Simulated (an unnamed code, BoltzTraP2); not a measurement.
# Carriers in ZnCdSe2, part 3 of 3

How do electrons and holes move in ZnCdSe2? Find the band edges, their curvature and the transport coefficients against doping.

unnamed code; DFT PBEsol, scalar-relativistic, plane waves, PAW.

So far, gap on the ground-state mesh (eV): step 2 (a first look on a coarse mesh) 0.541; step 3 (relaxing the structure) 0.657; step 4 (tighter thresholds) 0.656; step 6 (effective masses) 0.656.

**8. BoltzTraP2**

BoltzTraP2 reads the same dense bands, as an independent check.

This step: DFT PBEsol, scalar-relativistic, plane waves, PAW; rigid bands, constant relaxation time (BoltzTraP2 26.3.1).

Run with:

```console
> btp2 -vv -n 2 interpolate -m 3 -e -0.1 -E 0.1 boltztrap.boltztrap
> btp2 -vv -n 2 integrate interpolation.bt2 300:801:250
```

Numbers of over 12 decimals in the logs are rounded to 6 here.

The log of the run:

```text
[... loader messages cut ...]
INFO    │ successfully loaded a VASP calculation
INFO    │ Fermi energy: 0.280509
INFO    │ Number of independent second-order linear response tensors: 2
INFO    │ Nvalence (before BANDANA) = 64.0
INFO    │ BANDANA output
INFO    │ 27 0.103880 0.232096 True
INFO    │ 28 0.136612 0.239077 True
INFO    │ 29 0.163288 0.258631 True
INFO    │ 30 0.186929 0.268454 True
INFO    │ 31 0.194551 0.268454 True
INFO    │ 32 0.292560 0.421194 True
INFO    │ 33 0.350482 0.447859 True
INFO    │ Nvalence (after BANDANA chops off low and high lying bands) = 10.0
INFO    │ there are 266 irreducible k points in the input
INFO    │ 798 irreducible k points have been requested
INFO    │ 12 unique rotations
INFO    │ 9576 total k points in the sphere
INFO    │ 870 irreducible k points have been generated
INFO    │ the interpolation took 0.16 s
INFO    │ about to save the results to <dir>
INFO    │ saving the results took 0.0496 s
INFO    │ successfully loaded a BT2 calculation
INFO    │ Fermi energy: 0.280509
INFO    │ sucessfully loaded interpolation.bt2
INFO    │ rebuilding the bands took 0.238 s
INFO    │ computing the DOS took 0.0851 s
INFO    │ smoothing the DOS took 0.00103 s
INFO    │ Temperatures: [300. 550. 800.]
INFO    │ Fermi level from DFT: 0.280509
INFO    │ Refined Fermi level: 0.280631
INFO    │ Intrinsic chemical potential for each T: [0.28063093 0.28063093 0.28610387]
INFO    │ Chemical potentials: [0.12760913 0.12808362 0.1285581  0.12903259 0.12950708 0.12998156
INFO    │  ...
INFO    │ computing the FD moments took 0.276 s
INFO    │ trace output file: interpolation.trace
INFO    │ conductivity/seebeck output file: interpolation.condtens
INFO    │ Hall coefficient output file: interpolation.halltens
INFO    │ JSON output file: interpolation.btj
```

Run time: 6.1 s. Hardware: 2 threads of AMD EPYC 7R43, shared host; peak memory 0.81 GiB.

Resolved: 1.6 or more steps of the interpolation mesh to the thermal or Fermi wavevector, and some 400 points in the thermal shell; interpolated between the rows of .condtens and .halltens to the stated doping; y agrees with x. Transport, by row:

| T (K) | doping (cm^-3, + holes) | mu - E_VBM (eV) | S x (uV/K) | S z (uV/K) | sigma/tau x (1/(Ω m s)) | sigma/tau z (1/(Ω m s)) | kappa_e/tau x (W/(m K s)) | kappa_e/tau z (W/(m K s)) | R_H xyz, B along z (cm³/C) | resolved by the mesh |
| --- | --- | --- | --- | --- | --- | --- | --- | --- | --- | --- |
| 300 | -1.00e21 | 2.123 | -13.3 | 26 | 6.46e19 | 4.22e19 | 5.11e14 | 3.98e14 | -0.00665 | no |
| 300 | -3.00e20 | 1.624 | -58.1 | -55 | 2.78e19 | 3.11e19 | 2.00e14 | 1.72e14 | -0.0224 | no |
| 300 | -1.00e20 | 1.256 | -17.2 | -24.7 | 1.99e19 | 1.77e19 | 7.68e13 | 6.88e13 | -0.0463 | no |
| 300 | -3.00e19 | 1.001 | -64 | -143.7 | 7.21e18 | 4.34e18 | 4.15e13 | 3.05e13 | -0.175 | no |
| 300 | -1.00e19 | 0.8389 | -74.4 | -101.3 | 2.20e18 | 3.35e18 | 2.05e13 | 1.25e13 | -0.76 | no |
| 300 | -1.00e18 | 0.6908 | -298.1 | -315.2 | 2.42e17 | 1.71e17 | 3.05e11 | 4.66e11 | -7.8 | no |
| 300 | 1.00e18 | 0.1009 | 590.2 | 546.8 | 2.73e16 | 1.77e16 | 1.49e11 | 1.01e11 | 15.2 | yes |
| 300 | 1.00e19 | 0.0396 | 392.2 | 350.5 | 2.79e17 | 1.76e17 | 1.50e12 | 1.01e12 | 1.53 | yes |
| 300 | 3.00e19 | 0.0074 | 298 | 260.1 | 8.74e17 | 5.26e17 | 4.55e12 | 3.05e12 | 0.514 | yes |
| 300 | 1.00e20 | -0.0363 | 191.7 | 167.8 | 3.32e18 | 1.74e18 | 1.58e13 | 1.05e13 | 0.157 | no |
| 300 | 3.00e20 | -0.0966 | 87.2 | 99.5 | 1.07e19 | 5.10e18 | 6.26e13 | 3.19e13 | 0.0506 | no |
| 300 | 1.00e21 | -0.2134 | 50.9 | 39.8 | 2.95e19 | 1.46e19 | 2.13e14 | 1.01e14 | 0.00889 | no |
| 550 | -1.00e21 | 2.118 | -20.5 | -3.7 | 6.63e19 | 4.80e19 | 9.01e14 | 6.99e14 | -0.00655 | yes |
| 550 | -3.00e20 | 1.613 | -34.5 | -30 | 2.85e19 | 2.87e19 | 4.20e14 | 3.84e14 | -0.022 | no |
| 550 | -1.00e20 | 1.25 | -28.9 | -37 | 1.57e19 | 1.44e19 | 1.66e14 | 1.82e14 | -0.0584 | no |
| 550 | -3.00e19 | 0.9852 | -63.1 | -94.7 | 6.45e18 | 5.27e18 | 7.38e13 | 8.18e13 | -0.198 | no |
| 550 | -1.00e19 | 0.8251 | -96.1 | -92 | 2.46e18 | 2.81e18 | 3.22e13 | 2.38e13 | -0.662 | no |
| 550 | -1.00e18 | 0.6486 | -284.8 | -311.4 | 2.85e17 | 2.42e17 | 1.91e12 | 1.67e12 | -6.38 | no |
| 550 | 1.00e18 | 0.2292 | 640.9 | 624.6 | 3.16e16 | 1.69e16 | 3.66e11 | 2.28e11 | 14.2 | yes |
| 550 | 1.00e19 | 0.1189 | 445 | 430.8 | 3.17e17 | 1.68e17 | 2.97e12 | 1.69e12 | 1.43 | yes |
| 550 | 3.00e19 | 0.0643 | 350.1 | 337.6 | 9.59e17 | 5.02e17 | 9.02e12 | 5.06e12 | 0.476 | yes |
| 550 | 1.00e20 | -0.0016 | 246.1 | 238.5 | 3.26e18 | 1.66e18 | 3.17e13 | 1.70e13 | 0.141 | yes |
| 550 | 3.00e20 | -0.077 | 156.6 | 155.3 | 9.70e18 | 4.82e18 | 1.07e14 | 5.24e13 | 0.0433 | no |
| 550 | 1.00e21 | -0.2017 | 92.6 | 86.6 | 2.91e19 | 1.41e19 | 3.65e14 | 1.87e14 | 0.00917 | yes |
| 800 | -1.00e21 | 2.107 | -31.5 | -18.2 | 6.60e19 | 4.90e19 | 1.36e15 | 1.06e15 | -0.00657 | yes |
| 800 | -3.00e20 | 1.603 | -35.4 | -30.2 | 2.92e19 | 2.85e19 | 5.93e14 | 5.52e14 | -0.0216 | no |
| 800 | -1.00e20 | 1.241 | -46.9 | -48.5 | 1.45e19 | 1.41e19 | 2.61e14 | 2.75e14 | -0.0627 | no |
| 800 | -3.00e19 | 0.969 | -84 | -95.3 | 6.05e18 | 5.64e18 | 1.02e14 | 1.07e14 | -0.209 | no |
| 800 | -1.00e19 | 0.804 | -136.2 | -131.1 | 2.39e18 | 2.45e18 | 4.03e13 | 3.71e13 | -0.648 | no |
| 800 | -1.00e18 | 0.5947 | -308.9 | -326.4 | 2.81e17 | 2.60e17 | 5.25e12 | 3.86e12 | -6.07 | no |
| 800 | 1.00e18 | 0.3721 | 339.1 | 165.8 | 4.48e16 | 2.77e16 | 1.20e13 | 9.05e12 | -3.57 | yes |
| 800 | 1.00e19 | 0.2157 | 485.4 | 475 | 3.13e17 | 1.60e17 | 6.19e12 | 3.97e12 | 1.24 | yes |
| 800 | 3.00e19 | 0.138 | 395.8 | 389.6 | 9.35e17 | 4.74e17 | 1.42e13 | 7.87e12 | 0.423 | yes |
| 800 | 1.00e20 | 0.0483 | 294 | 289.9 | 3.11e18 | 1.56e18 | 4.68e13 | 2.49e13 | 0.125 | yes |
| 800 | 3.00e20 | -0.0458 | 205.4 | 203.8 | 9.19e18 | 4.56e18 | 1.46e14 | 7.59e13 | 0.0387 | yes |
| 800 | 1.00e21 | -0.1845 | 127 | 128.7 | 2.86e19 | 1.39e19 | 4.86e14 | 2.61e14 | 0.00921 | yes |

Where its mesh resolves the carriers it lies within 21 µV/K of the own sums, in the mean over directions.

**9. Results**

| Item | Value |
| --- | --- |
| gap | 0.656 eV, direct |
| valence-band maximum | Γ |
| conduction-band minimum | Γ |
| electron masses (mₑ) | 0.0682, 0.0682, 0.0747 |
| hole masses along [100], from the top branch down (mₑ) | 1.46, 0.0702 |
| hole masses along [001], from the top branch down (mₑ) | 1.57, 1.57 |
| Seebeck coefficient at 300 K, p-type 1e19 cm⁻³ (x, y, z) | 360, 360, 354 µV/K |

In words: ZnCdSe2 has a direct gap of 0.66 eV at this level, from Γ to Γ, with conductivity masses of 0.070 mₑ (from the curvature) for electrons and 1.0 mₑ (thermal average) for holes. The conduction valley is nearly isotropic. It turns non-parabolic quickly (1.3 per eV), so the mass rises with filling. The valence top is 2-fold degenerate, so holes have several branches whose masses depend on direction. At 1e20 cm⁻³ and 300 K the power factor over τ is larger for holes, by a factor of 19; equal relaxation times are assumed, which favours heavy bands. At low doping and high temperature, carriers excited across this gap cut the Seebeck coefficient and raise the Lorenz number. BoltzTraP2 and the finer own interpolation differ by 20 µV/K in the median over 3 shared points, 20 at most. In a two-band k·p picture mₑ/m* = 1 + E_P/E_g, which gives a Kane energy of 9 eV: the mass scales with the gap, so a level that opens the gap makes the electrons heavier. Between 1e17 and 1e18 cm⁻³ the Seebeck coefficient of holes falls by 198 µV/K, the (k/e) ln 10 = 198 µV/K a decade of a non-degenerate gas. The Lorenz number goes from 1.83 there (1.86 for one parabolic band at constant τ) to 2.40 at 1e21 cm⁻³, near the degenerate limit of 2.44, in 1e-8 V²/K². Semilocal functionals usually give gaps that are too small, and light masses that are too light along with them. Spin–orbit coupling is left out, which can shift and split bands of the heavier elements.

[Launcher and loader lines and one remark on files are left out of these logs.]

[Logs are printed without paths, hosts, clocks, repeated set-up lines and the standing remarks that a program may print on its own settings, such as how far it seeks lower states.]

[Hosts, paths, dates, database ids (printed as entryN), source tags and the programs' standing remarks are cut or masked in the printed files.]
